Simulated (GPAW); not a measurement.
# F K ELNES/XANES of CaF2 (Fluorite, Fm-3m) from DFT, part 2 of 2

What does one-electron theory with a core hole give for the F K edge of CaF2 (Fluorite, Fm-3m)?

GPAW 26.7.0; X-ray absorption from dipole matrix elements to empty bands, plane-wave PAW PBE.

So far. Step 2 (Ground state of the crystal): The mesh shows a gap of 7.28 eV, so the hole is first treated in a charged cell, without the excited electron. Step 3 (Spectrum without a core hole, F atom 2): Main maxima below 24 eV (height): 1.3 eV (1.36), 3.6 eV (2.71), 7.6 eV (1.19), 10.3 eV (1.43) and 17.9 eV (1.07). A K edge sees empty p states on the absorber.

## Step 5: Spectrum with FCH, F atom 2

The holes are 5.5 Å apart. In GPAW the data set carries the hole's charge, so charge=0 means a charged cell and charge=-1 a neutral one. The excited electron is left out and a uniform background balances the charge. After the field has converged, empty bands are computed with the density fixed and the dipole matrix elements are summed.

File xas.py:

```python
import numpy as np
from ase import Atoms
from ase.parallel import parprint, paropen
from gpaw import GPAW, PW, FermiDirac, Mixer, MixerDif, setup_paths
from gpaw.test import gen
setup_paths.insert(0, '.')
gen('F', name='fch1s', xcname='PBE', corehole=(1, 0, 1), write_xml=True)
from gpaw.mpi import world
world.barrier()

atoms = Atoms('Ca4F8',
    cell=[[0, -5.462, 0],
     [-5.462, 0, 0],
     [0, 0, -5.462]],
    scaled_positions=[[0, 0, 0],
     [0.5, 0, 0.5],
     [0, 0.5, 0.5],
     [0.5, 0.5, 0],
     [0.25, 0.25, 0.25],
     [0.75, 0.25, 0.75],
     [0.25, 0.75, 0.75],
     [0.75, 0.75, 0.25],
     [0.75, 0.75, 0.75],
     [0.25, 0.75, 0.25],
     [0.75, 0.25, 0.25],
     [0.25, 0.25, 0.75]],
    pbc=True)
atoms.calc = calc = GPAW(legacy_gpaw=True, mode=PW(500, force_complex_dtype=True), xc='PBE', setups={4: 'fch1s'},
    kpts={'size': (4, 4, 4), 'gamma': True}, occupations=FermiDirac(0.02),
    charge=0, mixer=Mixer(0.1, 5, 50), maxiter=150,
    convergence={'density': 0.0001, 'eigenstates': 1e-6}, txt='scf.txt')
energy = atoms.get_potential_energy() + calc.get_reference_energy()
ef = calc.get_fermi_level()
out = dict(energy=energy, fermi=ef, forces=atoms.get_forces().tolist())
parprint(f'all-electron energy {energy:.4f} eV, Fermi level {ef:.4f} eV')
ev = np.array([[calc.get_eigenvalues(k, s) for k in range(len(calc.get_ibz_k_points()))] for s in range(calc.get_number_of_spins())])
out['homo'], out['lumo'], out['counts'] = ev[ev < ef].max(), ev[ev > ef].min(), sorted(set((ev < ef).sum((0, 2)).tolist()))
out['filled'] = (ev[:, 0] < ef).sum(1).tolist()

from ase.units import Ha
from gpaw.xas import dipole_matrix_elements
nb = int(calc.get_number_of_electrons() / 2) + 100
top, nb = nb, nb + 8 + nb // 12
nscf = calc.fixed_density(kpts={'size': (4, 4, 4), 'gamma': True}, nbands=nb,
    convergence={'bands': top, 'eigenstates': 5e-3}, maxiter=60, txt='nscf.txt')
cell = atoms.cell.array
ops = [cell.T @ U.T @ np.linalg.inv(cell.T) for U in nscf.wfs.kd.symmetry.op_scc]
filled = [48]  # bands filled in the ground state, by spin
E = np.arange(-6, 34, 0.1)
fwhm = np.interp(E, [4, 25], [0.9, 3.5])
Y, X, zero, highest = 0, 0, 1e9, 1e9
for spin in range(nscf.get_number_of_spins()):
    wfs = nscf.wfs
    mine = wfs.bd.get_slice()  # this rank's bands
    A = dipole_matrix_elements(wfs.setups[4])
    eps = np.zeros((wfs.kd.nibzkpts, nb))
    d = np.zeros((3, A.shape[1], wfs.kd.nibzkpts, nb), complex)
    for kpt in wfs.kpt_u:
        if kpt.s == spin and 4 in kpt.P_ani:
            eps[kpt.k, mine] = kpt.eps_n * Ha
            d[:, :, kpt.k, mine] = (kpt.weight * wfs.nspins / 2) ** 0.5 * np.inner(A, kpt.P_ani[4])
    world.sum(eps)
    world.sum(d)
    T = np.einsum('amkn,bmkn->abkn', d, d.conj()).real
    T = sum(np.einsum('ai,ijkn,bj->abkn', R, T, R) for R in ops) / len(ops)
    empty = np.ones_like(eps, bool) & (np.arange(nb) >= filled[spin])
    zero, highest = min(zero, eps[empty].min()), min(highest, eps[:, top - 1].min())
    lines = [(eps, T, empty)] if spin == 0 else lines + [(eps, T, empty)]
for eps, T, empty in lines:
    f = np.einsum('aakn->akn', T).reshape(3, -1)
    x = eps.ravel() - zero
    w = np.interp(x, E, fwhm) / 2.35482
    g = np.exp(-0.5 * ((E[:, None] - x) / w) ** 2) / (w * (2 * np.pi) ** 0.5)
    Y = Y + (f * empty.ravel()) @ g.T
    X = X + (f * ~empty.ravel()) @ g.T
out.update(E=E.round(2).tolist(), xas=Y.tolist(), xes=X.tolist(), zero=zero, valid=highest - zero, nk=len(eps), nb=nb)
for i in range(0, len(E), 10):
    parprint(f'{E[i]:7.2f}', *(f'{v:10.3e}' for v in Y[:, i]))
import json
with paropen('out.json', 'w') as f:
    json.dump(out, f)
```

Started as:

```console
OMP_NUM_THREADS=1 mpirun -n 4 gpaw python xas.py
```

Numbers of over 12 decimals in the logs are rounded to 6 here.

Log:

```text
Input parameters:
  convergence: {density: 0.0001,
                eigenstates: 1e-06}
  kpts: {gamma: True,
         size: (4, 4, 4)}
  maxiter: 150
  mixer: {backend: pulay,
          beta: 0.1,
          method: separate,
          nmaxold: 5,
          weight: 50}
  mode: {ecut: 500.0,
         force_complex_dtype: True,
         name: pw}
  occupations: {fixmagmom: False,
                name: fermi-dirac,
                width: 0.02}
  setups: {4: fch1s}
  xc: PBE

Initialize ...

[... PAW data sets ...]

Reference energy: -95048.078399  # eV

Spin-paired calculation

[... convergence settings ...]
Symmetries present (total): 6
  [... symmetry matrices ...]

64 k-points: 4 x 4 x 4 Monkhorst-Pack grid + [1/8,1/8,1/8]
13 k-points in the irreducible part of the Brillouin zone
       k-points in crystal coordinates                weights
   0:     0.00000000    0.00000000    0.00000000          1/64
   1:     0.25000000    0.00000000   -0.25000000          6/64
   2:     0.25000000    0.00000000    0.00000000          6/64
   3:     0.25000000    0.25000000   -0.25000000          6/64
   4:     0.25000000    0.25000000    0.00000000          6/64
   5:     0.25000000    0.25000000    0.25000000          2/64
   6:     0.50000000    0.00000000    0.00000000          3/64
   7:     0.50000000    0.25000000   -0.25000000          6/64
   8:     0.50000000    0.25000000    0.00000000         12/64
   9:     0.50000000    0.25000000    0.25000000          6/64
          ...
  12:     0.50000000    0.50000000    0.50000000          1/64

Wave functions: Plane wave expansion
  Cutoff energy: 500.000 eV
  Number of coefficients (min, max): 4116, 4224
  Pulay-stress correction: 0.000000 eV/Ang^3 (de/decut=0.000000)
  Using FFTW library
  Wavefunction extrapolation:
    Improved wavefunction reuse through dual PAW basis

Occupation numbers: Fermi-Dirac:
  width: 0.0200  # eV

Eigensolver
   Davidson(niter=2)

Densities:
  Coarse grid: 30*30*30 grid
  Fine grid: 60*60*60 grid
  Total Charge: 1.000000

Density mixing:
  Method: separate
  Backend: pulay
  Linear mixing parameter: 0.1
  old densities: 5
  Width of damping distribution: 1.1
  Damping of long wavelength oscillations: 50

[... Hamiltonian set-up ...]
Number of atoms: 12
Number of atomic orbitals: 52
Number of bands in calculation: 52
Number of valence electrons: 96
Bands to converge: occupied

... initialized

Initializing position-dependent things.

Density initialized from atomic densities
Creating initial wave functions:
  52 bands from LCAO basis set

                    Ca
           Ca
         F      F
             Ca
       F      F
                  Ca
         F      F
       F      F

Atomic positions and initial magnetic moments

Positions:
   0 Ca     0.000000    0.000000    0.000000    ( 0.0000,  0.0000,  0.0000)
   1 Ca     0.000000   -2.731000   -2.731000    ( 0.0000,  0.0000,  0.0000)
   2 Ca    -2.731000    0.000000   -2.731000    ( 0.0000,  0.0000,  0.0000)
   3 Ca    -2.731000   -2.731000    0.000000    ( 0.0000,  0.0000,  0.0000)
   4 F     -1.365500   -1.365500   -1.365500    ( 0.0000,  0.0000,  0.0000)
   5 F     -1.365500   -4.096500   -4.096500    ( 0.0000,  0.0000,  0.0000)
   6 F     -4.096500   -1.365500   -4.096500    ( 0.0000,  0.0000,  0.0000)
   7 F     -4.096500   -4.096500   -1.365500    ( 0.0000,  0.0000,  0.0000)
   8 F     -4.096500   -4.096500   -4.096500    ( 0.0000,  0.0000,  0.0000)
   9 F     -4.096500   -1.365500   -1.365500    ( 0.0000,  0.0000,  0.0000)
  10 F     -1.365500   -4.096500   -1.365500    ( 0.0000,  0.0000,  0.0000)
  11 F     -1.365500   -1.365500   -4.096500    ( 0.0000,  0.0000,  0.0000)

Unit cell:
           periodic     x           y           z      points  spacing
  1. axis:    yes    0.000000   -5.462000    0.000000    30     0.1821
  2. axis:    yes   -5.462000    0.000000    0.000000    30     0.1821
  3. axis:    yes    0.000000    0.000000   -5.462000    30     0.1821

  Lengths:   5.462000   5.462000   5.462000
  Angles:   90.000000  90.000000  90.000000

Effective grid spacing dv^(1/3) = 0.1821

iter:   1   -93.591857
iter:   2   -91.203551   -0.92  -1.18
iter:   3   -88.375694   -0.51  -1.27
iter:   4   -88.563362   -0.94  -1.47
iter:   5   -88.531414   -1.16  -1.67
iter:   6   -88.463714   -1.94  -2.06
iter:   7   -88.445105   -2.52  -2.51
iter:   8   -88.419430c  -2.65  -2.44
iter:   9   -88.424949c  -3.48  -3.00
iter:  10   -88.419541c  -3.24  -2.75
iter:  11   -88.419766c  -3.96  -3.42
iter:  12   -88.419647c  -5.06  -3.58
iter:  13   -88.419723c  -4.81  -3.75
iter:  14   -88.419639c  -5.23  -3.73
iter:  15   -88.419675c  -4.87  -4.18c
iter:  16   -88.419633c  -5.57  -3.82
iter:  17   -88.419633c  -6.63c -4.61c

Converged after 17 iterations.

Dipole moment: (0.790649, 0.790649, 0.790649) |e|*Ang

Energy contributions relative to reference atoms: (reference = -95048.078399)

Kinetic:        +74.954128
Potential:      -87.590929
External:        +0.000000
XC:             -75.455882
Entropy (-ST):   -0.000000
Local:           -0.326949
SIC:             +0.000000
--------------------------
Free energy:    -88.419633
Extrapolated:   -88.419633

Showing only first 2 kpts
 Kpt  Band  Eigenvalues  Occupancy
  0    46      1.55221    2.00000
  0    47      1.55221    2.00000
  0    48      8.02536    0.00000
  0    49      9.08910    0.00000

  1    46      1.25751    2.00000
  1    47      1.54086    2.00000
  1    48      8.85269    0.00000
[...]
Fermi level: 3.48388

Gap: 6.473 eV
Transition (v -> c):
  (s=0, k=0, n=47, [0.00, 0.00, 0.00]) -> (s=0, k=0, n=48, [0.00, 0.00, 0.00])
No difference between direct/indirect transitions

Forces in eV/Ang:
  0 Ca    1.39212    1.39212    1.39212
  1 Ca    1.39212   -1.39212   -1.39212
  2 Ca   -1.39212    1.39212   -1.39212
  3 Ca   -1.39212   -1.39212    1.39212
  4 F    -0.00000   -0.00000   -0.00000
  5 F    -0.00000    0.00000    0.00000
  6 F     0.00000   -0.00000    0.00000
  7 F     0.00000    0.00000   -0.00000
  8 F     0.00000    0.00000    0.00000
  9 F     0.00000   -0.00000   -0.00000
 10 F    -0.00000    0.00000   -0.00000
 11 F    -0.00000   -0.00000    0.00000
Scalar-relativistic atomic PBE calculation for F (Fluorine, Z=9)
Core hole in 1s state (1s occupation: 1.0)
300 radial gridpoints.
|------------------------------------------------|
|------------------------------------------------|
[... the atom generator's iteration count ...]

Energy contributions:
-------------------------
Kinetic:      +73.588488
XC:            -7.935782
Potential:   -139.373169
-------------------------
Total:        -73.720463

state      eigenvalue         ekin         rmax
-----------------------------------------------
1s^1.0 :   -27.692732    39.310127        0.112
2s^2.0 :    -1.892673     5.152084        0.708
2p^5.0 :    -1.207400     4.794839        0.607
-----------------------------------------------
(units: Bohr and Hartree)

Generating PAW setup
Kinetic energy of the core from tauc = 39.350845
Cutoffs:
rc(s)=1.200
rc(p)=1.200
rc(d)=1.200
rc(vbar)=1.080
rc(comp)=1.200
rc(nct)=1.200

Kinetic energy of the core states: 39.310127
Charge: 1.0
Core electrons: 1.0
Valence electrons: 7.0
Pseudo-core charge: 0.000097
Shape function alpha=6.944
Pseudo-electron charge 5.400158
state    eigenvalue         norm
--------------------------------
2s(2) :    -1.892673     1.038845
*s    :    -0.892673
2p(5) :    -1.207400     0.664474
*p    :    -0.207400
*d    :     0.000000
--------------------------------

Diagonalizing with gridspacing h=0.050

state   all-electron     PAW
-------------------------------
2s:      -1.892673    -1.894840
2p:      -1.207400    -1.210195
*d:                   -0.059772
*f:                   -0.013415
-------------------------------
all-electron energy -95136.4980 eV, Fermi level 3.4839 eV
[...]
31.00  4.511e-05  4.511e-05  4.511e-05
  32.00  4.244e-05  4.244e-05  4.244e-05
  33.00  3.864e-05  3.864e-05  3.864e-05
```

It took 34 s on 4 MPI ranks of Intel Xeon 6975P-C (Granite Rapids), shared host; peak memory 0.35 GiB.

The F K spectrum, F atom 2, full core hole (charged cell) (energy from the lowest empty level; intensity scaled to a mean of 1 over the first 20 eV):

```csv
E (eV),intensity
-2.0,0.00
-1.4,0.00
-0.8,0.00
-0.2,0.01
0.4,0.14
1.0,1.22
1.6,2.08
2.2,0.98
2.8,1.54
3.4,2.61
4.0,1.26
4.6,0.39
5.2,0.45
5.8,0.44
6.4,0.67
7.0,1.35
7.6,1.57
8.2,1.19
8.8,0.97
9.4,1.07
10.0,1.21
10.6,1.17
11.2,0.96
11.8,0.79
12.4,0.75
13.0,0.77
13.6,0.77
14.2,0.77
14.8,0.79
15.4,0.81
16.0,0.83
16.6,0.89
17.2,0.99
17.8,1.07
18.4,1.03
19.0,0.89
19.6,0.72
20.2,0.59
20.8,0.50
21.4,0.44
22.0,0.42
22.6,0.42
23.2,0.46
23.8,0.54
24.4,0.67
25.0,0.82
25.6,0.98
26.2,1.14
26.8,1.28
27.4,1.40
28.0,1.48
28.6,1.52
29.2,1.51
```

Main maxima below 24 eV (height): 1.5 eV (2.16), 3.4 eV (2.61), 7.5 eV (1.60), 10.2 eV (1.22) and 17.9 eV (1.07). 

The hole costs E(hole) − E(ground) = 688.05 eV, and the lowest empty level of the hole cell on the spectrum's mesh lies at 8.03 eV, which puts the zero at 696.07 eV. One term is added: -9.97 eV, since the hole is spin-paired here and a spin-polarised one costs that much less in the free atom (computed apart). The photon energy is then 686.10 eV. The functional and the charged cell's background leave an error of a few eV in such absolute values.

## Step 6: Excitation energy, F atom 2

With the excited electron kept in the cell the system stays neutral, and the energy difference is an excitation energy by itself. In a small cell that electron takes up a good share of the lowest empty band, or all of one, which shifts the value from the true onset.

Changed against the first core-hole run: core hole to XCH, with the smearing that suits a partly filled band.

File scf.py:

```python
import numpy as np
from ase import Atoms
from ase.parallel import parprint, paropen
from gpaw import GPAW, PW, FermiDirac, Mixer, MixerDif, setup_paths
from gpaw.test import gen
setup_paths.insert(0, '.')
gen('F', name='fch1s', xcname='PBE', corehole=(1, 0, 1), write_xml=True)
from gpaw.mpi import world
world.barrier()

atoms = Atoms('Ca4F8',
    cell=[[0, -5.462, 0],
     [-5.462, 0, 0],
     [0, 0, -5.462]],
    scaled_positions=[[0, 0, 0],
     [0.5, 0, 0.5],
     [0, 0.5, 0.5],
     [0.5, 0.5, 0],
     [0.25, 0.25, 0.25],
     [0.75, 0.25, 0.75],
     [0.25, 0.75, 0.75],
     [0.75, 0.75, 0.25],
     [0.75, 0.75, 0.75],
     [0.25, 0.75, 0.25],
     [0.75, 0.25, 0.25],
     [0.25, 0.25, 0.75]],
    pbc=True)
atoms.calc = calc = GPAW(legacy_gpaw=True, mode=PW(500, force_complex_dtype=True), xc='PBE', setups={4: 'fch1s'},
    kpts={'size': (4, 4, 4), 'gamma': True}, occupations=FermiDirac(0.04),
    charge=-1, mixer=Mixer(0.1, 5, 50), maxiter=150,
    convergence={'density': 0.0001, 'eigenstates': 1e-6}, txt='scf.txt')
energy = atoms.get_potential_energy() + calc.get_reference_energy()
ef = calc.get_fermi_level()
out = dict(energy=energy, fermi=ef, forces=atoms.get_forces().tolist())
parprint(f'all-electron energy {energy:.4f} eV, Fermi level {ef:.4f} eV')
ev = np.array([[calc.get_eigenvalues(k, s) for k in range(len(calc.get_ibz_k_points()))] for s in range(calc.get_number_of_spins())])
out['homo'], out['lumo'], out['counts'] = ev[ev < ef].max(), ev[ev > ef].min(), sorted(set((ev < ef).sum((0, 2)).tolist()))
out['filled'] = (ev[:, 0] < ef).sum(1).tolist()
import json
with paropen('out.json', 'w') as f:
    json.dump(out, f)
```

Started as:

```console
OMP_NUM_THREADS=1 mpirun -n 4 gpaw python scf.py
```

Log:

```text
Input parameters:
  charge: -1
  convergence: {density: 0.0001,
                eigenstates: 1e-06}
  kpts: {gamma: True,
         size: (4, 4, 4)}
  maxiter: 150
  mixer: {backend: pulay,
          beta: 0.1,
          method: separate,
          nmaxold: 5,
          weight: 50}
  mode: {ecut: 500.0,
         force_complex_dtype: True,
         name: pw}
  occupations: {fixmagmom: False,
[...]
--------------------------------
2s(2) :    -1.892673     1.038845
*s    :    -0.892673
2p(5) :    -1.207400     0.664474
*p    :    -0.207400
*d    :     0.000000
--------------------------------

Diagonalizing with gridspacing h=0.050

state   all-electron     PAW
-------------------------------
2s:      -1.892673    -1.894840
2p:      -1.207400    -1.210195
*d:                   -0.059772
*f:                   -0.013415
-------------------------------
all-electron energy -95127.8027 eV, Fermi level 8.8673 eV
[key lines of the parts left out:]
Converged after 18 iterations.
Dipole moment: (0.618265, 0.618265, 0.618265) |e|*Ang
Free energy:    -79.735163
Fermi level: 8.86735
```

Run time: 16 s. Hardware: 4 MPI ranks; peak memory 0.25 GiB; 62 s of CPU time.

The total-energy difference is 696.74 eV. With the free-atom term of -9.97 eV for this edge, the photon energy is 686.77 eV.

## Step 7: With and without the hole

Both curves are counted from their own zero, so only the shift of weight within the empty states shows.

```csv
E (eV),no hole,FCH
-2.0,0.00,0.00
-1.0,0.00,0.00
0.0,0.02,0.02
1.0,1.07,1.22
2.0,0.82,1.26
3.0,1.49,2.00
4.0,2.08,1.26
5.0,0.49,0.41
6.0,0.45,0.46
7.0,1.02,1.35
8.0,1.14,1.33
9.0,1.05,0.98
10.0,1.40,1.21
11.0,1.25,1.03
12.0,0.92,0.76
13.0,0.75,0.77
14.0,0.77,0.77
15.0,0.84,0.80
16.0,0.89,0.83
17.0,1.00,0.96
18.0,1.07,1.07
19.0,0.95,0.89
20.0,0.73,0.63
21.0,0.51,0.48
22.0,0.37,0.42
23.0,0.33,0.44
24.0,0.37,0.58
25.0,0.48,0.82
26.0,0.62,1.09
27.0,0.79,1.33
28.0,0.97,1.48
29.0,1.12,1.52
```

With each curve scaled to its own mean, the area from −2 to 6 eV with the hole is 6.6 against 6.3, and the centre of weight from −1 to 20 eV moves by -0.4 eV (first and strongest maxima below 20 eV: 1.3 eV (1.36), 3.6 eV (2.71) and 10.3 eV (1.43) without the hole, 1.5 eV (2.16), 3.4 eV (2.61) and 7.5 eV (1.60) with it); the shape changes all the same, by 24 % r.m.s.

## Step 8: What came out

```json
{
  "absorber and edge": "F K, atom 2 of the ground-state input (counted from 1)",
  "surroundings": "4 Ca at 2.37 Å (tetrahedral, site symmetry -43m)",
  "highest intensity below 16 eV": "3.4 eV above the zero, height 2.61",
  "photon energy of the zero, with the added terms": "686.1 eV (raw 696.1 eV; uncertain by a few eV)"
}
```

What this shows: The F K edge of atom 2, with 4 Ca at 2.37 Å (tetrahedral, site symmetry -43m), has its highest intensity of the first 16 eV at 3.4 eV above the zero, near 690 eV in photon energy (uncertain by a few eV), 2.6 times the mean level of the first 20 eV (Gaussian full width 0.9 eV up to 4 eV, rising linearly to 3.5 eV at 25 eV). With each curve scaled to its own mean, the area from −2 to 6 eV with the hole is 6.6 against 6.3, and the centre of weight from −1 to 20 eV moves by -0.4 eV (first and strongest maxima below 20 eV: 1.3 eV (1.36), 3.6 eV (2.71) and 10.3 eV (1.43) without the hole, 1.5 eV (2.16), 3.4 eV (2.61) and 7.5 eV (1.60) with it); the shape changes all the same, by 24 % r.m.s. The neutral-cell energy lies +0.7 eV from the charged-cell zero, a gap made of the charged-cell error and of where the added electron settles. The holes are only 5.5 Å apart, so the shape is probably not converged with cell size; no larger cell was run here. The mesh is coarse (0.29 Å⁻¹ between points), so small maxima may be mesh ripples. The structure is a published determination, not relaxed.

[Banner, clock and machine lines of the logs are left out without a mark of their own.]

[Logs are printed without paths, hosts, clocks, repeated set-up lines and the standing remarks that a program may print on its own settings, such as how far it seeks lower states.]

[Hosts, paths, dates, database ids (printed as entryN), source tags and the programs' standing remarks are cut or masked in the printed files.]

[Lists of maxima count a maximum above −3 eV only where it reaches 4 % of the highest in the window and stands out from its surroundings by 2 % of it (1.5 % where it reaches 55 %); shoulders and weaker maxima are passed over, and of the rest the first, up to two pre-edge ones and the few strongest are named.]
